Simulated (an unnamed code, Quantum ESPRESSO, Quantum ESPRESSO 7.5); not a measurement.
**The work function of Fe(100), 7 layers, level by level**

How much energy does it take to lift an electron out of Fe(100), 7 layers, and how far do the settings matter?

Method: plane-wave DFT, PBE, GBRV ultrasoft pseudopotentials (geometry and cross-check by the unnamed code with PAW datasets; geometry under PBE), in Quantum ESPRESSO 7.5.

**Measured values to reproduce.**

For Fe (clean (100) face), “Anisotropic work function of elemental crystals” (2019, arxiv:1902.07811) quotes earlier work: work function (clean (100) face) 4.75 eV.

Most raw output is cut from this account.

## Step 1: The starting structure

The cell holds 7 atoms: 7 Fe. Cell: a = 2.870 Å, b = 2.870 Å, c = 24.610 Å, α = 90.0°, β = 90.0°, γ = 90.0°. It derives from Fe. Vacuum lies along c.

## Step 2: Relaxation with the unnamed code

The geometry comes first, from a plane-wave PAW code, so that the later runs on this slab share one structure.

Contents of input.yaml:

```yaml
crystal:
  lattice:
    - [2.87, 0.0, 0.0]
    - [0.0, 2.87, 0.0]
    - [0.0, 0.0, 24.61]
  atoms:
    - { symbol: Fe, position: [0.0, 0.0, 0.3250711093], spin: 2.5 }
    - { symbol: Fe, position: [0.5, 0.5, 0.3833807395], spin: 2.5 }
    - { symbol: Fe, position: [0.0, 0.0, 0.4416903698], spin: 2.5 }
    - { symbol: Fe, position: [0.5, 0.5, 0.5], spin: 2.5 }
    - { symbol: Fe, position: [0.0, 0.0, 0.5583096302], spin: 2.5 }
    - { symbol: Fe, position: [0.5, 0.5, 0.6166192605], spin: 2.5 }
    - { symbol: Fe, position: [0.0, 0.0, 0.6749288907], spin: 2.5 }
magnetization:
  spin_polarized: true
kpoints:
  mp_grid: { grid: [8, 8, 1] }
hamiltonian:
  xc: pbe
scf:
  occupations: { method: fermi_dirac, width: 0.1 }
  convergence: { dr2_threshold: 1.0e-08 }
efield:
  axis: 3
  dipole_correction: true
  ramp_position: 0.97
  ramp_width: 0.04
relax:
  f_tol: 0.01
  constraints: [{ sites: [2, 3, 4] }]
output:
  write_potential: true
  write_density: true
  volumetric_format: npy
```

Run with:

```console
$ dft run input.yaml --threads 4 --pin off --max-ram 16384MiB --backend cpu --events-out ev --progress --plain --runs-dir out
```

The job ended after 74 s (4 threads of Arm Neoverse V1, shared host; peak memory 0.8 GiB).

Step by step:

| step | energy less that of the first step (eV) | largest force component (eV/Å) |
| --- | --- | --- |
| 1 | 0.0000 | 0.4533 |
| 2 | -0.0303 | 0.2530 |
| 3 | -0.0423 | 0.0231 |
| 4 | -0.0424 | 0.0002 |

The atoms that moved most (Å):

| atom | dx | dy | dz | length |
| --- | --- | --- | --- | --- |
| Fe1 | 0.000 | 0.000 | 0.094 | 0.094 |
| Fe7 | 0.000 | 0.000 | -0.094 | 0.094 |
| Fe2 | 0.000 | 0.000 | 0.006 | 0.006 |
| Fe6 | 0.000 | 0.000 | -0.006 | 0.006 |

The relaxation lowers the energy by 6 meV an atom. Held were the atoms numbered 3, 4 and 5; the forces quoted are those on the free ones.

Numbers from this step:

| Quantity | Value |
| --- | --- |
| free energy | -31360.8839 eV |
| energy at zero smearing | -31360.7597 eV |
| smearing term TS | 0.2483 eV |
| Fermi energy | 5.085 eV |
| magnetization | 17.54 μB |
| absolute magnetization | 18.38 μB |
| site moments | 2.906, 2.277, 2.426, 2.301, 2.426, 2.277, 2.906 μB |
| symmetry operations | 8 |
| work function of the upper face | 3.871 eV |
| work function of the lower face | 3.871 eV |
| dipole along the normal | 6.55e-6 e·Å |

## Step 3: Ground state

One self-consistent run gives the Fermi level and the density from which pp.x builds the potential.

Level of this step: plane-wave DFT, PBE, GBRV ultrasoft pseudopotentials (Quantum ESPRESSO 7.5).

Contents of scf.in:

```
&control
  prefix = 'scf'
  outdir = './out'
  pseudo_dir = './pseudo'
  calculation = 'scf'
  tprnfor = .true.
/
&system
  ibrav = 0
  nat = 7
  ntyp = 1
  ecutwfc = 40
  ecutrho = 200
  occupations = 'smearing'
  smearing = 'mv'
  degauss = 0.02
  nspin = 2
  starting_magnetization(1) = 0.42
/
&electrons
  conv_thr = 1e-07
  mixing_beta = 0.4
  electron_maxstep = 120
  mixing_mode = 'local-TF'
/
ATOMIC_SPECIES
  Fe  55.8450  fe_pbe_v1.5.uspp.F.UPF
CELL_PARAMETERS angstrom
  2.87000000000000 0.00000000000000 0.00000000000000
  0.00000000000000 2.87000000000000 0.00000000000000
  0.00000000000000 0.00000000000000 24.61000000000000
ATOMIC_POSITIONS crystal
  Fe  0.000000000000 0.000000000000 0.328877906286
  Fe  0.500000000000 0.500000000000 0.383622740759
  Fe  0.000000000000 0.000000000000 0.441690369800
  Fe  0.500000000000 0.500000000000 0.500000000000
  Fe  0.000000000000 0.000000000000 0.558309630200
  Fe  0.500000000000 0.500000000000 0.616377262286
  Fe  0.000000000000 0.000000000000 0.671122097595
K_POINTS automatic
  8 8 1 0 0 0
```

Run with:

```console
$ OMP_NUM_THREADS=1 mpirun -n 4 pw.x -nk 4 -in scf.in > scf.out
```

Read from the output:

* free energy: -23840.4498 eV
* Fermi energy: 4.965 eV
* magnetization: 18.07 μB
* absolute magnetization: 18.99 μB
* site moments: 2.961, 2.379, 2.508, 2.401, 2.508, 2.379, 2.961 μB

The run needed 23 iterations to bring the estimated error under 1e-07 Ry; the largest force on any atom, held or free, is 0.28 eV/Å. The cell keeps a moment of 18.1 μB.

## Step 4: Electrostatic potential

The vacuum level is read from the electrostatic potential (plot_num = 11), averaged over planes.

Contents of pot.in:

```
&inputpp
  prefix = 'scf'
  outdir = './out'
  filplot = 'pot.dat'
  plot_num = 11
/
```

Run with:

```console
$ OMP_NUM_THREADS=1 mpirun -n 4 pp.x -in pot.in > pot.out
```

Read from the output:

- work function of the upper face: 3.873 eV
- slope of the potential above: 4.16e-4 eV/Å
- upper vacuum line continued to the top atoms, over the Fermi level: 3.871 eV
- work function of the lower face: 3.873 eV
- slope of the potential below: -2.80e-4 eV/Å
- lower vacuum line continued to the bottom atoms, over the Fermi level: 3.872 eV

The potential energy, planar mean oscillates, so the rows of the table below give means over windows of 1.37 Å about each position, cut where the curve ends. Its maxima inside the range that stand out by 2 % of the span (Å: eV): 8.8: -7.07, 10.1: -5.58, 11.6: -5.46, 13.0: -5.46, 14.5: -5.58, 15.8: -7.07. Its minima: 8.1: -17.0, 9.5: -17.0, 10.8: -16.7, 12.3: -16.7, 13.8: -16.7, 15.2: -17.0, 16.5: -17.0.

Electrostatic potential energy of an electron; zero at the Fermi level. The potential energy, planar mean by z; means over each step:

```
z (Å)  potential energy, planar mean (eV)
 0.69                                3.87
 2.06                                3.87
 3.43                                3.87
 4.79                                3.85
 6.17                                3.37
 7.54                               -6.62
 8.91                               -12.2
10.28                               -11.0
11.65                               -10.8
13.02                               -10.8
14.39                               -11.0
15.76                               -12.2
17.12                               -5.94
18.50                                3.43
19.86                                3.85
21.23                                3.87
22.61                                3.87
23.98                                3.87
```

Electrostatic potential energy in the ca plane at fractional y = 0.000, with atoms of Fe within 0.2 Å of it. With pseudopotentials it is smooth inside the atoms' cores, unlike the true potential.

Ten even steps from '0' (-110 eV) to '9' (4 eV), each cell a mean:
```
99999730279997214899971148998511589999999999
99999876789998667999986679999866899999999999
99999999999999999999999999999999999999999999
99999999999999999999999999999999999999999999
99999999999999999999999999999999999999999999
99999987899999878999998789999878899999999999
99999852489997435899973358999633699999999999
99999710169996002899960028998400489999999999
```
Columns run along c (16.0 Å, from fractional 0.22 to 0.87 of the cell; values clipped at the 3rd and 97th percentile), rows up along a (2.9 Å). Atoms in or near the plane, at fractional coordinates: Fe at (0.33, 0.00), Fe at (0.44, 0.00), Fe at (0.56, 0.00), Fe at (0.67, 0.00).

The vacuum is flat to 0.4 meV/Å, so its level is well defined. Inside the slab the curve depends on the local part of the pseudopotentials; only the vacuum level has a meaning of its own.

## Step 5: Macroscopic average

average.x takes the planar mean and smooths it over a window of one repeat.

Contents of avg.in:

```
1
pot.dat
1.0
686
3
2.7117569888
```

Run with:

```console
$ OMP_NUM_THREADS=1 average.x < avg.in > avg.out
```

Numbers from this step:

* average.x's running mean inside the slab, on the run's own zero: -6.170 eV
* mean potential by an exact Fourier window inside the slab, on the run's own zero: -6.171 eV

The potential energy (planar mean) oscillates, so the rows of the table below give means over windows of 1.4 Å about each position, cut where the curve ends. Its maxima inside the range that stand out by 2 % of the span (Å: eV): 8.8: -7.08, 10.2: -5.57, 11.6: -5.39, 13.0: -5.47, 14.5: -5.57, 15.8: -7.09. Its minima: 8.1: -16.9, 9.4: -17.0, 10.8: -16.7, 12.3: -16.7, 13.7: -16.8, 15.1: -16.9, 16.5: -17.0.

Electrostatic potential energy of an electron; zero at the Fermi level; window 1.4350 Å. Table of potential energy by z; means over each step:

```
z (Å)  planar mean (eV)  running mean (eV)
 0.70              3.87               3.87
 2.10              3.87               3.87
 3.50              3.87               3.87
 4.90              3.85               3.83
 6.30              3.18               2.79
 7.70             -8.59              -7.42
 9.10             -12.1              -11.9
10.50             -11.2              -11.2
11.90             -11.0              -11.1
13.30             -11.0              -11.1
14.70             -11.2              -11.4
16.10             -12.1              -11.7
17.50            -0.989              -2.01
18.90              3.70               3.60
20.30              3.87               3.86
21.70              3.87               3.87
23.10              3.87               3.87
24.50              3.87               3.87
```

Where the running mean is not flat inside, average.x's window, rounded to the grid, doesn't match the spacings there.

## Step 6: Density by pp.x

The density shows how far the electrons spill into the vacuum.

Contents of rho.in:

```
&inputpp
  prefix = 'scf'
  outdir = './out'
  filplot = 'rho.dat'
  plot_num = 0
/
```

Run with:

```console
$ OMP_NUM_THREADS=1 mpirun -n 4 pp.x -in rho.in > rho.out
```

Numbers from this step:

* electrons by integration: 112.0 e

The valence density, planar mean oscillates, so the rows of the table below give means over windows of 1.37 Å about each position, cut where the curve ends. Its maxima inside the range that stand out by 2 % of the span (Å: e/Å³): 8.1: 2.32, 9.5: 2.32, 10.8: 2.31, 12.3: 2.32, 13.8: 2.31, 15.2: 2.32, 16.5: 2.32. Its minima: 8.8: 0.574, 10.1: 0.491, 11.6: 0.490, 13.0: 0.490, 14.5: 0.491, 15.8: 0.574.

Mean over planes. Table of valence density, planar mean by z; means over each step:

```
z (Å)  valence density, planar mean (e/Å³)
 3.43                               2.7e-5
 4.79                               6.2e-4
 6.17                               0.0148
 7.54                                0.907
 8.91                                 1.45
10.28                                 1.32
11.65                                 1.31
13.02                                 1.31
14.39                                 1.32
15.76                                 1.45
17.12                                0.828
18.50                               0.0132
19.86                               5.6e-4
21.23                               2.4e-5
```

Valence density in the ca plane at fractional y = 0.000, with atoms of Fe within 0.2 Å of it. It is the smooth field of the valence electrons, not physical close to the nuclei.

Ten steps, logarithmic in the rise over the least value, from '0' (0 e/Å³) to '9' (22 e/Å³), each cell a mean:
```
00001489842125997311259973112699620000000000
00000246521113564211135642112355310000000000
00000112211111222111112221111222100000000000
00000011111111111111111111111111100000000000
00000011111111111111111111111111100000000000
00000134321112343211123432111243210000000000
00001378732124786311247862112588510000000000
00001499952125998421259983213799721000000000
```
Columns run along c (16.0 Å, from fractional 0.22 to 0.87 of the cell), rows up along a (2.9 Å). Atoms in or near the plane, at fractional coordinates: Fe at (0.33, 0.00), Fe at (0.44, 0.00), Fe at (0.56, 0.00), Fe at (0.67, 0.00).

The density integrates to 112.000 electrons, as the 112 of the input ask.

## Step 7: Projections on atomic orbitals

Projections on atomic orbitals tell which layers and orbitals hold the states near the zero of energy.

Contents of pdos.in:

```
&projwfc
  prefix = 'scf'
  outdir = './out'
  filpdos = 'pdos'
  Emin = -3.035
  Emax = 8.965
  DeltaE = 0.1
  ngauss = 0
  degauss = 0.01
/
```

Run with:

```console
$ OMP_NUM_THREADS=1 mpirun -n 4 projwfc.x -in pdos.in > pdos.out
```

This step gave:

* spilling of the projection: 0.0045

Projected DOS an atom, spin up over height of the atomic layer and energy from the Fermi level. Columns are the atomic layers from the bottom up.

Ten even steps from '0' (0.01 states/eV) to '9' (2.19 states/eV), each cell a mean:
```
0000000
0000000
0000000
0122210
1444441
3889883
5967695
6331336
6233326
9355539
7455547
6543456
4333334
3433343
1111111
0000000
0000000
0000000
0000000
0000000
0000000
0000000
```
Columns: height of the atomic layer (Å) from 8.09 to 16.5; rows upwards: energy from the Fermi level (eV) from -8.00 to 1.40.

Projected DOS an atom, spin dn over height of the atomic layer and energy from the Fermi level. Columns are the atomic layers from the bottom up.

Values in states/eV, 22 rows by 7 columns, each cell a mean:
```
1.64 1.09 0.82 0.93 0.82 1.09 1.64
1.15 0.33 0.57 0.37 0.57 0.33 1.15
1.68 0.24 0.44 0.25 0.44 0.24 1.68
1.12 0.43 0.34 0.51 0.34 0.43 1.12
0.71 0.72 0.85 0.93 0.85 0.72 0.71
0.87 1.06 1.23 1.27 1.23 1.06 0.87
0.98 1.26 1.12 1.12 1.12 1.26 0.98
0.51 0.63 0.47 0.52 0.47 0.63 0.51
0.43 0.64 0.49 0.42 0.49 0.64 0.43
0.50 0.68 0.56 0.53 0.56 0.68 0.50
0.20 0.31 0.31 0.30 0.31 0.31 0.20
0.16 0.26 0.28 0.29 0.28 0.26 0.16
0.11 0.18 0.18 0.17 0.18 0.18 0.11
0.08 0.12 0.12 0.11 0.12 0.12 0.08
0.07 0.11 0.09 0.07 0.09 0.11 0.07
0.06 0.09 0.11 0.12 0.11 0.09 0.06
0.06 0.10 0.09 0.07 0.09 0.10 0.06
0.02 0.03 0.02 0.02 0.02 0.03 0.02
0.05 0.08 0.09 0.09 0.09 0.08 0.05
0.02 0.03 0.03 0.03 0.03 0.03 0.02
0.01 0.03 0.04 0.04 0.04 0.03 0.01
0.01 0.01 0.02 0.02 0.02 0.01 0.01
```
Columns: height of the atomic layer (Å) from 8.09 to 16.5; rows upwards: energy from the Fermi level (eV) from -8.00 to 1.40.

The atomic orbitals miss 0.4 % of the occupied states; for empty states the projections can miss much more.

## Step 8: Ground state: open boundaries by the effective screening medium

Open boundaries by another road: assume_isolated = 'esm' with bc1, the slab centred on z = 0.

Contents of esm.in:

```
&control
  prefix = 'esm'
  outdir = './out'
  pseudo_dir = './pseudo'
  calculation = 'scf'
  tprnfor = .true.
/
&system
  ibrav = 0
  nat = 7
  ntyp = 1
  ecutwfc = 40
  ecutrho = 200
  occupations = 'smearing'
  smearing = 'mv'
  degauss = 0.02
  assume_isolated = 'esm'
  esm_bc = 'bc1'
  nspin = 2
  starting_magnetization(1) = 0.42
/
&electrons
  conv_thr = 1e-07
  mixing_beta = 0.4
  electron_maxstep = 120
  mixing_mode = 'local-TF'
/
ATOMIC_SPECIES
  Fe  55.8450  fe_pbe_v1.5.uspp.F.UPF
CELL_PARAMETERS angstrom
  2.87000000000000 0.00000000000000 0.00000000000000
  0.00000000000000 2.87000000000000 0.00000000000000
  0.00000000000000 0.00000000000000 24.61000000000000
ATOMIC_POSITIONS crystal
  Fe  0.000000000000 0.000000000000 -0.171122095654
  Fe  0.500000000000 0.500000000000 -0.116377261181
  Fe  0.000000000000 0.000000000000 -0.058309632140
  Fe  0.500000000000 0.500000000000 -0.000000001940
  Fe  0.000000000000 0.000000000000 0.058309628260
  Fe  0.500000000000 0.500000000000 0.116377260346
  Fe  0.000000000000 0.000000000000 0.171122095654
K_POINTS automatic
  8 8 1 0 0 0
```

Run with:

```console
$ OMP_NUM_THREADS=1 mpirun -n 4 pw.x -nk 4 -in esm.in > esm.out
```

Read from the output:

```
Fermi energy                                                   : -3.874 eV
vacuum line at the lower end of the cell, over the Fermi level : 3.874 eV
vacuum line at the upper end of the cell, over the Fermi level : 3.874 eV
```

The potential energy, planar mean oscillates, so the rows of the table below give means over windows of 1.37 Å about each position, cut where the curve ends. Its maxima inside the range that stand out by 2 % of the span (Å: eV): -3.5: -7.07, -2.2: -5.58, -0.7: -5.46, 0.7: -5.46, 2.2: -5.58, 3.5: -7.07. Its minima: -4.2: -17.0, -2.9: -17.0, -1.5: -16.7, 0.0: -16.7, 1.5: -16.7, 2.9: -17.0, 4.2: -17.0.

Electrostatic potential energy of an electron; zero at the Fermi level. Potential energy, planar mean against z; means over each step:

z (Å), potential energy, planar mean (eV) and a bar from the least value:
```
   -11.62        3.9 ##############################
   -10.25        3.9 ##############################
    -8.88        3.9 ##############################
    -7.51        3.9 ##############################
    -6.14        3.4 #############################
    -4.77       -6.7 ##########
    -3.40      -12.2 
    -2.03      -11.0 ##
    -0.66      -10.8 ###
     0.71      -10.8 ###
     2.08      -11.0 ##
     3.45      -12.2 
     4.82       -5.9 ############
     6.19        3.4 #############################
     7.56        3.9 ##############################
     8.93        3.9 ##############################
    10.30        3.9 ##############################
    11.67        3.9 ##############################
```

The vacuum levels are read from the outermost 0.7 Å of the cell on either side.

The run needed 32 iterations to bring the estimated error under 1e-07 Ry; the largest force on any atom, held or free, is 0.28 eV/Å. The cell keeps a moment of 18.1 μB.

The upper level is 3.874 eV against 3.873 eV from the periodic run.

## Step 9: Ground state: revPBE, GBRV ultrasoft

The geometry stays; functional or pseudopotentials change.

Level of this step: plane-wave DFT, revPBE, GBRV ultrasoft pseudopotentials made under PBE (Quantum ESPRESSO 7.5). input_dft overrides the functional of the files.

Contents of gbrv-revpbe.in:

```
&control
  prefix = 'gbrv-revpbe'
  outdir = './out'
  pseudo_dir = './pseudo'
  calculation = 'scf'
  tprnfor = .true.
/
&system
  ibrav = 0
  nat = 7
  ntyp = 1
  ecutwfc = 40
  ecutrho = 200
  input_dft = 'revpbe'
  occupations = 'smearing'
  smearing = 'mv'
  degauss = 0.02
  nspin = 2
  starting_magnetization(1) = 0.42
/
&electrons
  conv_thr = 1e-07
  mixing_beta = 0.4
  electron_maxstep = 120
  mixing_mode = 'local-TF'
/
ATOMIC_SPECIES
  Fe  55.8450  fe_pbe_v1.5.uspp.F.UPF
CELL_PARAMETERS angstrom
  2.87000000000000 0.00000000000000 0.00000000000000
  0.00000000000000 2.87000000000000 0.00000000000000
  0.00000000000000 0.00000000000000 24.61000000000000
ATOMIC_POSITIONS crystal
  Fe  0.000000000000 0.000000000000 0.328877906286
  Fe  0.500000000000 0.500000000000 0.383622740759
  Fe  0.000000000000 0.000000000000 0.441690369800
  Fe  0.500000000000 0.500000000000 0.500000000000
  Fe  0.000000000000 0.000000000000 0.558309630200
  Fe  0.500000000000 0.500000000000 0.616377262286
  Fe  0.000000000000 0.000000000000 0.671122097595
K_POINTS automatic
  8 8 1 0 0 0
```

Run with:

```console
$ OMP_NUM_THREADS=1 mpirun -n 4 pw.x -nk 4 -in gbrv-revpbe.in > gbrv-revpbe.out
```

Numbers from this step:

* free energy: -23844.9291 eV
* Fermi energy: 5.075 eV
* magnetization: 18.13 μB
* absolute magnetization: 19.12 μB
* site moments: 2.968, 2.391, 2.525, 2.422, 2.525, 2.391, 2.968 μB

## Step 10: Potential by pp.x

Contents of gbrv-revpbe.pot.in:

```
&inputpp
  prefix = 'gbrv-revpbe'
  outdir = './out'
  filplot = 'gbrv-revpbe.pot.dat'
  plot_num = 11
/
```

Run with:

```console
$ OMP_NUM_THREADS=1 mpirun -n 4 pp.x -in gbrv-revpbe.pot.in > gbrv-revpbe.pot.out
```

This step gave:

```
work function of the upper face                                       : 3.746 eV
slope of the potential above                                          : 5.50e-4 eV/Å
upper vacuum line continued to the top atoms, over the Fermi level    : 3.743 eV
work function of the lower face                                       : 3.746 eV
slope of the potential below                                          : -3.76e-4 eV/Å
lower vacuum line continued to the bottom atoms, over the Fermi level : 3.744 eV
```

The upper face goes from 3.873 eV (PBE, GBRV) to 3.746 eV, a change of -0.127 eV.

[end of part 1 of 2]

[Logs are printed without paths, hosts, clocks, repeated set-up lines and the standing remarks that a program may print on its own settings, such as how far it seeks lower states.]

[Hosts, paths, dates, database ids (printed as entryN), source tags and the programs' standing remarks are cut or masked in the printed files.]

[Maps of the electrostatic potential energy from the unnamed code leave out the sawtooth potential of an applied field or a dipole correction, so their vacuum need not be flat; planar profiles and work functions include it.]
